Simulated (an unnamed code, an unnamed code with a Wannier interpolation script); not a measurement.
# From a coarse GW mesh to bands everywhere: K2PtBr6 (Fm-3m), part 2 of 2

G0W0 gives levels on a mesh alone; what do the bands of K2PtBr6 (Fm-3m) look like between the points?

unnamed code; LDA, Wannier functions and G0W0, plane waves, PAW. Known limits of the many-body steps: not at the basis limit; no spin polarisation; d states lean on the start; no spin-orbit coupling; coarse k mesh.

So far. Step 2 (LDA bands): The gap is indirect, with the least direct gap 0.03 eV higher. Step 3 (Wannier functions (Br:4p Pt:5d) on 4×4×4): Near the gap the model misses directly solved bands by 0.5 meV r.m.s. and by 5 meV at most in the window tested. This tests the starting bands, not the corrections carried with them.

The database entry behind the starting cell is an old determination (1931), so it need not match the best structure at ambient conditions.

## (4) G0W0 at every point of the mesh: 2×2×2 mesh, 726 empty bands, screening to 110 eV, PAW set soft_1 files

G0W0 replaces the xc potential by the self-energy, built once from these orbitals. Only a window of levels is corrected, while the sums run over the empty bands that the input names.

This step: G0W0 on LDA, plane waves, PAW; PAW set soft_1.

File input.yaml:

```yaml
crystal:
  lattice:
    - [0.0, 5.175, 5.175]
    - [5.175, 0.0, 5.175]
    - [5.175, 5.175, 0.0]
  atoms:
    - { symbol: K, position: [0.25, 0.25, 0.25] }
    - { symbol: K, position: [0.75, 0.75, 0.75] }
    - { symbol: Pt, position: [0.0, 0.0, 0.0] }
    - { symbol: Br, position: [0.76, 0.24, 0.24] }
    - { symbol: Br, position: [0.24, 0.76, 0.24] }
    - { symbol: Br, position: [0.24, 0.76, 0.76] }
    - { symbol: Br, position: [0.76, 0.24, 0.76] }
    - { symbol: Br, position: [0.24, 0.24, 0.76] }
    - { symbol: Br, position: [0.76, 0.76, 0.24] }
kpoints:
  mp_grid: { grid: [2, 2, 2] }
hamiltonian:
  xc: lda
  pseudopotentials: { kind: paw, paw: { folder: soft_1 }, xc_functional: pbe }
scf:
  occupations: { method: fixed }
gw:
  n_empty_bands: 726
  ecut_chi: 110.0
  qp_bands: [v21, c2]
  screening: { model: contour_deformation }
```

Started as:

```console
$ dft run input.yaml --threads 4 --pin off --max-ram 18432MiB --backend cpu --events-out ev --progress --plain --runs-dir out
```

Numbers of over 12 decimals in the logs are rounded to 6 here.

The log of the run:

```text
[...]
Crystal: 9 atoms, lattice volume = 277.179 Å³
Basis set: ecut = 420 eV, 5521 PW (Γ)
Bands: 48, of which v1, the nominal top of the filled ones, is band 39 counted from 1 (38 counted from 0)
Symmetry: 48 space group operations
[...]
k-points: 3 of 8
[...]
SCF iter   1: F=—  HF=-31414.546793 eV  |F-HF|=—  |Δ(HF+E_count)|=         —  Δρ=4.59e-2  dr2=8.90e0  ethr=3.10e-3  ⟨swp⟩=4.7  Hψ=471  notcnv=0  defer=18
[...]
SCF iter   9: F=-31410.642375 eV  HF=-31410.642375 eV  |F-HF|=1.11e-9  |Δ(HF+E_count)|=   1.47e-7  Δρ=1.65e-6  dr2=1.38e-8  ethr=1.28e-10  ⟨swp⟩=17.0  Hψ=632  notcnv=0
SCF 1 converged in 9 iterations: F = -31410.642375 eV  dr2 = 1.38e-8
[...]
G₀W₀ screening: q 1/3
[... further progress lines ...]
[...]
SCF converged after 9 iterations
Free energy (F): -31410.642375 eV
[...]
Internal energy: -31410.642375 eV  (E = F + TS)
E sigma→0 (E₀):  -31410.642375 eV
Fermi energy:    3.055856 eV
[...]
--- Band table (eV) ---
  k-point 0: bands = [... 35 lower, 2.5553, 3.0559, 3.0559, 3.0559, 5.2795, 5.2795, 7.1158, 7.2519, ... 5 higher]
  k-point 1: bands = [... 35 lower, 2.4976, 2.5267, 2.5267, 2.6945, 4.9021, 4.9021, 8.6188, 8.9386, ... 5 higher]
  k-point 2: bands = [... 35 lower, 2.3609, 2.8029, 2.8029, 3.0298, 3.9552, 5.2630, 9.1480, 9.3426, ... 5 higher]
--- G₀W₀: contour deformation, 7 samples at zero and on the imaginary axis and 2 off it, 8 q-points, 726 empty bands' worth ---
  eigenvalues of the whole cell's RPA ε∞ on this k-mesh (on a slab, of 1 + 4πα/V) = 4.7356, 4.7356, 4.7356; static W/v taken at q = 0 is 0.211165
  `?` marks the rows in doubt; gw_qp.tsv's column doubts and the gw_qp event give each row's grounds
    ik  band        ε_KS         Σx   Σc(E_QP)       V_xc       Z   E_QP_lin       E_QP  E_QP is
     0    19     -2.2339   -19.0055     3.6428   -14.9383  0.6556    -2.6677    -2.6581  root
     0    20     -1.3592   -25.1718     3.2919   -21.5387  0.6651    -1.6998    -1.7004  root
     0    21     -1.3592   -25.1718     3.2919   -21.5387  0.6651    -1.6998    -1.7004  root
     0    22     -0.8512   -24.0758     4.6703   -18.7758  0.6676    -1.5071    -1.4808  root
     0    23     -0.8512   -24.0758     4.6703   -18.7758  0.6676    -1.5071    -1.4808  root
     0    24     -0.8512   -24.0758     4.6703   -18.7758  0.6676    -1.5071    -1.4808  root
     0    25     -0.0345   -18.5507     2.9761   -14.8104  0.6774    -0.7706    -0.7987  root
     0    26     -0.0345   -18.5507     2.9761   -14.8104  0.6774    -0.7706    -0.7987  root
     0    27     -0.0345   -18.5507     2.9761   -14.8104  0.6774    -0.7706    -0.7987  root
     0    28      2.0250   -24.6068     3.7535   -20.2000  0.6931     1.3323     1.3717  root
     0    29      2.0250   -24.6068     3.7535   -20.2000  0.6931     1.3323     1.3717  root
     0    30      2.0250   -24.6068     3.7535   -20.2000  0.6931     1.3323     1.3717  root
     0    31      2.1076   -19.6694     3.0194   -15.8100  0.6991     1.1950     1.2676  root
     0    32      2.1076   -19.6694     3.0194   -15.8100  0.6991     1.1950     1.2676  root
[...]
1    40      4.9021   -17.5543    -3.0972   -21.4654  0.7181     5.7970     5.7159  root ?
     1    41      4.9021   -17.5543    -3.0972   -21.4654  0.7181     5.7970     5.7159  root ?
[...]
2    37      2.8029   -24.4248     3.3590   -20.3618  0.7199     2.0682     2.0989  root
     2    38      2.8029   -24.4248     3.3590   -20.3618  0.7199     2.0682     2.0989  root
     2    39      3.0298   -20.3140     2.6850   -16.7871  0.7268     2.1360     2.1880  root
     2    40      3.9552   -16.4589    -2.9082   -20.2240  0.7426     4.8575     4.8120  root
     2    41      5.2630   -17.9358    -3.3117   -22.1026  0.7067     6.2091     6.1180  root
```

Wall time 2.3 min (4 threads of Arm Neoverse V2, shared host); peak memory 3.3 GiB; 8.8 min of CPU time.

This step gave:

| Quantity | Value |
| --- | --- |
| bands summed | 765 |
| RPA ε∞ on this mesh (eigenvalues) | 4.736, 4.736, 4.736 |
| plane waves in the screening matrix | 725 |
| q-points in the mesh | 8 |
| G0W0 gap on the mesh | 2.600 eV |
| k of the valence top | 0, 0, 0 |
| k of the conduction bottom | 0, -0.5, -0.5 |
| starting gap on the mesh | 0.8993 eV |
| Z at the valence top | 0.7270 |
| Z at the conduction bottom | 0.7426 |
| least direct G0W0 gap on the computed points | 2.624 eV |

The gap on the mesh goes from 0.90 eV to 2.60 eV, a correction of +1.70 eV. Between the two edge states, bare exchange in place of the xc potential would open the gap by 7.30 eV, and correlation takes back 5.60 eV.

## (5) Interpolating the corrections

A script adds the corrections, carried to the Wannier functions and back, to the LDA levels, along the path and on a 9×9×9 mesh.

| Quantity | Value |
| --- | --- |
| G0W0 gap over the zone | 2.6 eV |
| valence top at | Γ |
| conduction bottom at | X |
| starting gap over the zone | 0.899 eV |
| least direct G0W0 gap | 2.624 eV |
| G0W0 gap on the mesh | 2.600 eV |
| valence width, start | 5.290 eV |
| valence width, G0W0 | 4.870 eV |
| gap by a rigid shift | 2.600 eV |

Levels solved directly plus the interpolated quasiparticle correction. Limits: finite bands, cutoff and mesh; no spin polarisation; d states lean on the start; no spin-orbit coupling; coarse k mesh. The quasiparticle bands at the labelled points (eV, zero at the valence-band top of each set):

```csv
point,band 36,band 37,band 38,band 39,band 40
Γ,-0.37,0.00,0.00,0.00,3.92
halfway,-0.38,-0.23,-0.23,-0.01,3.23
X,-0.60,-0.11,-0.11,-0.02,2.60
halfway,-0.59,-0.13,-0.12,-0.07,2.68
U,-0.56,-0.19,-0.17,-0.14,2.89
jump to K,-0.56,-0.19,-0.17,-0.14,2.89
halfway,-0.37,-0.28,-0.24,-0.18,3.54
Γ,-0.37,0.00,0.00,0.00,3.92
halfway,-0.41,-0.22,-0.22,-0.15,3.68
L,-0.47,-0.43,-0.43,-0.37,3.50
halfway,-0.44,-0.35,-0.30,-0.19,3.20
W,-0.44,-0.25,-0.25,-0.11,2.95
halfway,-0.49,-0.16,-0.11,-0.11,2.75
X,-0.60,-0.11,-0.11,-0.02,2.60
```

The same for LDA:

```csv
point,band 36,band 37,band 38,band 39,band 40
Γ,-0.50,0.00,0.00,0.00,2.22
X,-0.69,-0.25,-0.25,-0.03,0.90
U,-0.65,-0.30,-0.29,-0.22,1.23
K,-0.65,-0.30,-0.29,-0.22,1.23
Γ,-0.50,0.00,0.00,0.00,2.22
L,-0.56,-0.53,-0.53,-0.36,1.85
W,-0.51,-0.34,-0.34,-0.25,1.30
X,-0.69,-0.25,-0.25,-0.03,0.90
```

Minima of the lowest conduction band, from levels solved directly at the displaced points, plus the interpolated correction; masses are left empty at degenerate points, on flat bands and where the interpolated correction rules the curvature; G0W0 masses are rough. Conduction valleys, by row:

```csv
point,k (reciprocal lattice),valleys in the zone,G0W0 level above the valence top (eV),LDA level above the valence top (eV),G0W0 principal masses (m_e),LDA principal masses (m_e)
X,-0.500 0.000 -0.500,3,2.6,0.899,0.475 0.509 0.509,0.408 0.408 0.428
```

Second differences of levels solved directly at the displaced points, plus the interpolated correction, at the quasiparticle band edges; no spin-orbit coupling; left empty where the band is flat or the interpolated correction rules the curvature. Effective masses, by row:

```csv
carrier,point,Cartesian direction,band,LDA mass (m_e),G0W0 mass (m_e)
hole,Γ,100,38,0.717,0.863
hole,Γ,100,37,0.717,0.863
hole,Γ,010,38,0.717,0.863
hole,Γ,010,37,0.717,0.863
hole,Γ,001,38,0.717,0.863
hole,Γ,001,37,0.717,0.863
hole,Γ,110,39,2.325,2.278
hole,Γ,110,37,0.715,0.86
hole,Γ,111,39,1.733,1.647
electron,X,100,40,0.407,0.508
electron,X,010,40,0.427,0.475
electron,X,001,40,0.407,0.508
electron,X,110,40,0.416,0.49
electron,X,111,40,0.413,0.496
```

The density of states has structure finer than the step of the table below, so its rows give means over 0.25 eV, whole bins alone (the curve runs from -6 to 3.4 eV). Peaks (eV: height): G0W0 -4.100: 11.0, -3.600: 17.4, -2.500: 8.80, -1.400: 15.5, -0.500: 20.0; LDA -4.600: 12.2, -3.800: 18.7, -2.600: 8.90, -1.500: 15.5, -0.600: 20.5, 1.900: 5.90.

Wannier model on a dense mesh, Gaussian width 0.15 eV. Limits: finite bands, cutoff and mesh; no spin polarisation; d states lean on the start; no spin-orbit coupling; coarse k mesh. Table of density of states by energy, zero at the valence-band top of each set; means over each step; values in states/eV/cell:

```csv
energy (eV),G0W0,LDA
-5.75,0,9.8e-5
-5.50,0,0.0387
-5.25,0.00113,0.664
-5.00,0.130,3.65
-4.75,1.34,8.71
-4.50,4.80,9.40
-4.25,8.28,1.82
-4.00,8.71,7.58
-3.75,9.67,14.0
-3.50,13.3,2.54
-3.25,3.35,2.76
-3.00,4.74,5.92
-2.75,7.11,7.70
-2.50,7.92,6.43
-2.25,2.64,0.802
-2.00,0.101,0.364
-1.75,2.51,5.61
-1.50,12.6,14.0
-1.25,12.4,11.5
-1.00,10.7,10.6
-0.75,14.1,16.8
-0.50,19.2,19.9
-0.25,17.8,13.7
0.00,6.44,3.43
0.25,0.270,0.174
0.50,7.3e-4,0.00117
0.75,0,0.0633
1.00,0,0.617
1.25,0,1.71
1.50,0,2.42
1.75,0,3.83
2.00,0,5.30
2.25,0.00208,1.96
2.50,0.151,0.0989
2.75,1.00,1.0e-4
3.00,2.12,0
3.25,2.56,0
```

Corrections by starting level (eV, on the run's own energy scale, so only their differences matter):

```csv
start,correction
-5.29,−0.42
-4.59,−0.37
-3.99,−0.64
-3.82,−0.60
-3.41,−0.76
-2.82,−0.73
-2.49,−0.71
-1.46,−0.80
-1.03,−0.65
-0.95,−0.84
-0.74,−0.73
-0.66,−0.84
-0.50,−0.72
-0.25,−0.70
0.00,−0.84
0.00,−0.84
0.90,+0.86
2.22,+0.85
```

## (6) LDA+SOC bands, for comparison

Spin-orbit coupling can split or shift the edges; a non-collinear run measures by how much.

This step: DFT, LDA with spin-orbit coupling, plane waves, PAW; PAW set soft_1.

Changes to input.yaml since step 4:

```diff
@@ -17,11 +17,17 @@
   mp_grid: { grid: [2, 2, 2] }
+  band_path:
+    path:
+      - [[0.0, 0.0, 0.0], [0.5, 0.0, 0.5], [0.625, 0.25, 0.625]]
+      - [[0.375, 0.375, 0.75], [0.0, 0.0, 0.0], [0.5, 0.5, 0.5], [0.5, 0.25, 0.75], [0.5, 0.0, 0.5]]
+    npoints: 10
 hamiltonian:
   xc: lda
-  pseudopotentials: { kind: paw, paw: { folder: soft_1 }, xc_functional: pbe }
+  pseudopotentials: { kind: paw_fr, paw: { folder: soft_1 }, xc_functional: pbe }
 scf:
-  occupations: { method: fixed }
-gw:
-  n_empty_bands: 726
-  ecut_chi: 110.0
-  qp_bands: [v21, c2]
-  screening: { model: contour_deformation }
+  occupations: { method: fermi_dirac, width: 0.02 }
+  n_extra_bands: 14
+magnetization:
+  noncollinear: true
+  spin_orbit: true
+output:
+  eigenvalues: true
```

The log of the run:

```text
[...]
non-collinear run that drives no moment, with spin-orbit: no starting moment large enough to seed its density (crystal.atoms[].spin), no starting occupations that ask for one, no magnetisation constraint and no magnetic field, so the semilocal B_xc is pinned to zero
Crystal: 9 atoms, lattice volume = 277.179 Å³
Basis set: ecut = 420 eV, 5521 PW (Γ)
Bands: 92, of which v1, the nominal top of the filled ones, is band 78 counted from 1 (77 counted from 0)
Symmetry: 48 space group operations + 48 with time reversal
[...]
k-points: 3 of 8
Projection manifold: j_resolved (fully-relativistic pseudo-atomic orbitals)
[...]
SCF iter   1: F=—  HF=-31450.093269 eV  |F-HF|=—  |Δ(HF+E_count)|=         —  Δρ=4.64e-2  dr2=9.42e0  dr2_m=0.00e0 (ungated)  ethr=3.10e-3  |M|=0.00e0 ∫|m|=0.00e0 μB  |m|>n=0.0e0 m-floor=0.0e0 τ_xc=0.0e0  β_m=0.30  ⟨swp⟩=11.0  Hψ=727  notcnv=0
[...]
spin=Noncollinear: Resta preconditioning applied to the charge; magnetization (m_x, m_y, m_z) channels mix plain (no charge-response kernel on spin).
SCF iter   2: F=—  HF=-31448.000077 eV  |F-HF|=—  |Δ(HF+E_count)|=    2.09e0  Δρ=2.77e-2  dr2=3.59e0  dr2_m=0.00e0 (ungated)  ethr=3.10e-3  |M|=0.00e0 ∫|m|=0.00e0 μB  |m|>n=0.0e0 m-floor=0.0e0 τ_xc=0.0e0  β_m=0.48  ⟨swp⟩=2.0  Hψ=265  notcnv=0  defer=28
[...]
SCF iter   9: F=-31446.113226 eV  HF=-31446.113226 eV  |F-HF|=7.35e-10  |Δ(HF+E_count)|=   2.61e-7  Δρ=1.96e-6  dr2=1.93e-8  dr2_m=0.00e0 (ungated)  ethr=1.28e-10  |M|=0.00e0 ∫|m|=0.00e0 μB  |m|>n=0.0e0 m-floor=0.0e0 τ_xc=0.0e0  ⟨swp⟩=18.0  Hψ=592  notcnv=0
SCF 1 converged in 9 iterations: F = -31446.113226 eV  dr2 = 1.93e-8
[...]
SCF converged after 9 iterations
Magnetization: |M| = 0.0000 μB,  M = (+0.0000, +0.0000, +0.0000) μB
Absolute magnetization: 0.0000 μB (∫|m|)
  site 0: m = (+0.0000, +0.0000, +0.0000) μB, |m| = 0.0000 μB  (R = 1.51 Å)
  site 1: m = (+0.0000, +0.0000, +0.0000) μB, |m| = 0.0000 μB  (R = 1.51 Å)
  site 2: m = (+0.0000, +0.0000, +0.0000) μB, |m| = 0.0000 μB  (R = 1.02 Å)
  site 3: m = (+0.0000, +0.0000, +0.0000) μB, |m| = 0.0000 μB  (R = 1.02 Å)
  site 4: m = (+0.0000, +0.0000, +0.0000) μB, |m| = 0.0000 μB  (R = 1.02 Å)
  site 5: m = (+0.0000, +0.0000, +0.0000) μB, |m| = 0.0000 μB  (R = 1.02 Å)
  site 6: m = (+0.0000, +0.0000, +0.0000) μB, |m| = 0.0000 μB  (R = 1.02 Å)
  site 7: m = (+0.0000, +0.0000, +0.0000) μB, |m| = 0.0000 μB  (R = 1.02 Å)
  site 8: m = (+0.0000, +0.0000, +0.0000) μB, |m| = 0.0000 μB  (R = 1.02 Å)
Free energy (F): -31446.113226 eV
[...]
Internal energy: -31446.113226 eV  (E = F + TS)
E sigma→0 (E₀):  -31446.113226 eV
Fermi energy:    3.583799 eV
[...]
--- Band table (eV) ---
  k-point 0: bands = [... 74 lower, 3.1567, 3.1567, 3.1567, 3.1567, 5.3088, 5.3088, 5.3088, 5.3088, ... 10 higher]
  k-point 1: bands = [... 74 lower, 2.6934, 2.6934, 2.7845, 2.7845, 4.9137, 4.9137, 4.9560, 4.9560, ... 10 higher]
  k-point 2: bands = [... 74 lower, 3.0360, 3.0360, 3.0576, 3.0576, 4.0187, 4.0187, 5.2898, 5.2898, ... 10 higher]
```

Elapsed: 85 s, on 4 threads; peak memory 2.4 GiB.

This step gave:

```yaml
filled_bands: 78
gap: 0.8621 eV
valence_top_at: Γ
conduction_bottom_at: X
least_direct_gap: 0.9612 eV
```

The gap stands −0.04 eV against LDA.

## (7) Results

```json
{"LDA gap": "0.90 eV", "G0W0 gap over the zone": "2.60 eV, indirect", "least direct G0W0 gap, in the model": "2.62 eV", "with the spin-orbit change": "2.56 eV", "GW settings": "2×2×2 mesh, 726 empty bands, screening to 110 eV, PAW set soft_1 files", "known limits": "not at the basis limit; no spin polarisation; d states lean on the start; no spin-orbit coupling; coarse k mesh"}
```

In words: The Wannier model follows the LDA bands to under 1 meV r.m.s. near the gap. The G0W0 gap over the zone is 2.60 eV, indirect, from Γ to X; on the mesh alone it is 2.60 eV, nearly the same. The valence width in the model goes from 5.29 eV to 4.87 eV. At the band edge the lightest electron mass is 0.41 m_e at the start and 0.47 m_e in G0W0; the G0W0 masses rest on corrections from the 2×2×2 mesh alone and are rough. LDA+SOC gives a gap of 0.86 eV on the same path, a spin-orbit change of −0.04 eV that would bring the G0W0 gap to 2.56 eV. Bands and cutoff are finite, so the gap is not at the basis limit. The miss can reach some tenths of an eV and take either sign; the mesh is an error of its own. Above the frozen window of the model the interpolated levels need not meet the computed ones, even at points of the mesh. The 2×2×2 mesh is coarse for this cell (its supercell is 15 Å along the shortest edge). The RPA ε∞ on it, from the LDA start, is 4.74; such meshes misread the long-range screening, most where the gap is narrow. The runs have no spin polarisation. For a closed low-spin shell that is the natural state; where a d or f shell is open it is a constraint, and the gap is then not the crystal's own. With d states at the gap, one-shot GW leans hard on its start.

[Paths, hosts, dates, memory and timing lines, banners, echoed tables and standing remarks are left out of the program output.]

[Logs are printed without paths, hosts, clocks, repeated set-up lines and the standing remarks that a program may print on its own settings, such as how far it seeks lower states.]

[Runs of the session that timed out or met a known fault of the program may be left out.]

[Hosts, paths, dates, database ids (printed as entryN), source tags and the programs' standing remarks are cut or masked in the printed files.]
